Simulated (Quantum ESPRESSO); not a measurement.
# Angle-resolved view of monolayer HfNCl, strain -3 %, part 4 of 4

Aim: the bands that angle-resolved photoemission would see on monolayer HfNCl, strain -3 %, and the vacuum level. Spin–orbit coupling is left out of the bands unless a step names it.

Quantum ESPRESSO 7.5; DFT, PBEsol, plane waves, ultrasoft GBRV pseudopotentials, scalar-relativistic.

So far, gap on the k-mesh (eV): step 2 (relaxation) 2.39.

## 5. Bands by layer (continued)

A(k,E), middle over k along the path and E. Zero: valence-band maximum.

Ten even steps from '_' (0.05 eV⁻¹) to '@' (2.27 eV⁻¹), each cell a mean:
```
========--::....::----......::==--::--====++======++++======
......::========----++******++==----------==******--::......
____..::==++++++========++====--====++####**==------::..____
::----::------==++++************++++--::::::------::::----::
::..::--..______......::::::....________________..----....::
------..____________________________________________..------
....____________________________________________________....
____________________________________________________________
____________________________________________________________
____________________..........______________________________
==----::......::::::::::::::::::::::........::::::::------==
::::--====--::....______________....::--==**########**==--::
++++==++++==::::..::::::::::::....::--==++==------::::--==++
==++++++++****++==--::..__..::----==++====--::::::--==++++==
**++==------------::::......::::----==------::::::======++**
::::......::::--==--::::::::::--====::::--==++**++--::::::::
::--====------====++##%%%%%%##++====++++++++======++==----::
++==----======++**##%%%%@@@@%%%%##++======----::----==++++++
------==++++++++++++++++==++++++==----::................::--
......::::::::::....__________....::----::..________..::....
________________________________________..::::::::::..______
____________________________________________________________
```
Columns: k along the path (Å⁻¹) from 0 to 2.87; rows upwards: E (eV) from -6.51 to 5.54.

Peaks of A(k,E) at the labelled points: for each region the eleven nearest the zero at most, each over 6 % of that point's highest, and the highest may be left out; weight and spread sum the levels within three half widths or 0.3 eV, so near peaks share levels. Peaks of the spectral function, the first 40 of 88 rows:

```csv
point,weight on,E (eV),A (1/eV),weight near the peak,rms spread of levels (eV)
K,total,-4.77,3.551,2,0
K,total,-3.93,5.286,4,0.261
K,total,-3.33,3.911,4,0.299
K,total,-2.47,3.61,2,0
K,total,-1.51,3.453,2,0
K,total,-0.37,1.768,1,0
K,total,2.39,1.708,1,0
K,total,3.41,1.725,1,0
K,total,5.23,3.33,2,0
K,top,-4.77,1.17,0.661,0
K,top,-3.93,1.757,1.424,0.275
K,top,-3.33,1.66,1.826,0.299
K,top,-2.47,0.803,0.421,0
K,top,-1.51,0.575,0.321,0
K,top,-0.37,0.123,0.053,0
K,top,2.39,0.22,0.124,0
K,top,3.41,0.284,0.161,0
K,top,5.23,0.981,0.593,0
K,middle,-4.77,1.211,0.678,0
K,middle,-3.97,1.821,1.062,0.016
K,middle,-3.35,0.594,0.347,0.298
K,middle,-2.47,2.003,1.159,0
K,middle,-1.51,2.304,1.358,0
K,middle,-0.37,1.521,0.893,0
K,middle,2.39,1.268,0.753,0
K,middle,3.41,1.157,0.678,0
K,middle,5.23,1.367,0.813,0
Γ,total,-4.17,4.379,6,0.341
Γ,total,-3.61,4.451,5,0.264
Γ,total,-2.69,2.023,1,0
Γ,total,-1.35,6.442,4,0.019
Γ,total,-0.01,1.789,1,0
Γ,total,3.51,3.595,3,0.258
Γ,total,4.07,2.652,6,0.491
Γ,total,4.59,5.215,5,0.323
Γ,total,5.03,2.793,5,0.358
Γ,total,5.45,2.216,2,0.209
Γ,top,-4.47,0.598,0.493,0.172
Γ,top,-3.81,1.019,0.943,0.219
Γ,top,-2.69,0.668,0.346,0
```

States with weight above 0.08 nearest the zero at K of the zone, within the window kept, -5.8 to 5.6 eV (levels that the program groups as degenerate share a row):

| E (eV) | weight, total | weight, top | weight, middle |
| --- | --- | --- | --- |
| -4.77 | 2.00 | 0.66 | 0.68 |
| -3.97 | 1.00 | 0.05 | 0.90 |
| -3.93 | 2.00 | 0.92 | 0.17 |
| -3.34 | 1.00 | 0.45 | 0.09 |
| -3.32 | 1.00 | 0.46 | 0.09 |
| -2.47 | 2.00 | 0.42 | 1.16 |
| -1.50 | 2.00 | 0.32 | 1.36 |
| -0.36 | 1.00 | 0.05 | 0.89 |
| 2.39 | 1.00 | 0.12 | 0.75 |
| 3.41 | 1.00 | 0.16 | 0.68 |

States with weight above 0.08 nearest the zero at Γ of the zone, within the window kept, -5.8 to 5.6 eV (levels that the program groups as degenerate share a row):

```
E (eV)  weight, total  weight, top  weight, middle
 -4.51           1.00         0.25            0.50
 -4.17           2.00         0.24            1.51
 -3.82           1.00         0.42            0.16
 -3.58           2.00         0.28            1.43
 -2.69           1.00         0.35            0.31
 -1.36           2.00         0.84            0.31
 -1.32           2.00         0.88            0.23
  0.00           1.00         0.18            0.64
  3.51           2.00         0.47            1.06
  4.05           1.00         0.20            0.59
```

States with weight above 0.08 nearest the zero at M of the zone, within the window kept, -5.8 to 5.6 eV (levels that the program groups as degenerate share a row):

```
E (eV)  weight, total  weight, top  weight, middle
 -3.78           1.00         0.35            0.30
 -3.20           1.00         0.17            0.67
 -3.05           1.00         0.17            0.66
 -3.03           1.00         0.41            0.17
 -2.48           1.00         0.49            0.03
 -2.23           1.00         0.38            0.23
 -1.55           1.00         0.18            0.65
 -0.74           1.00         0.05            0.91
 -0.62           1.00         0.14            0.71
  3.69           1.00         0.14            0.73
```

## 6. Outcome

| Quantity | Value |
| --- | --- |
| ionisation potential | 6.46 eV |
| electron affinity (Kohn–Sham) | 4.07 eV |

In words: The valence top of monolayer HfNCl, strain -3 % lies 6.46 eV below the vacuum and the lowest empty level 4.07 eV. The gap on the path is indirect, from Γ to K. The structure comes from a computed Materials Project entry, not from a measurement. The strain counts from the parent's lattice, not from this functional's own. Spin–orbit coupling is left out, which matters for the heavy atoms here. The affinity uses the Kohn–Sham gap, which is too small, so the true affinity is lower and the true ionisation potential usually higher.

Wall times in the study that this comes from, which may hold more runs than are used here (HfNCl, 6 atoms, cutoff 544.2 eV), on shared hosts:

| program | run | level | k-mesh | hardware | wall time |
| --- | --- | --- | --- | --- | --- |
| Quantum ESPRESSO's pw.x | relaxation of atoms | PBEsol+D3(BJ) | 6×6×1 | 4 MPI ranks of Intel Xeon at 2.70GHz | 4.7 min |
| Quantum ESPRESSO's pw.x | SCF | PBEsol | 12×12×1 | 4 MPI ranks of Intel Xeon at 2.70GHz | 1.7 min |
| Quantum ESPRESSO's pp.x and average.x | post-processing | PBEsol | 12×12×1 | 1 thread of Intel Xeon at 2.70GHz | 5 s |
| Quantum ESPRESSO's pw.x | bands at fixed density | PBEsol | – | 4 MPI ranks of Intel Xeon at 2.70GHz | 75 s |

Each time is that of one step. Some steps read the files of earlier runs, which need not all be listed here.

[Logs are printed without paths, hosts, clocks, repeated set-up lines and the standing remarks that a program may print on its own settings, such as how far it seeks lower states.]

[Hosts, paths, dates, database ids (printed as entryN), source tags and the programs' standing remarks are cut or masked in the printed files.]

[Maps of the electrostatic potential energy from the unnamed code leave out the sawtooth potential of an applied field or a dipole correction, so their vacuum need not be flat; work functions include it.]
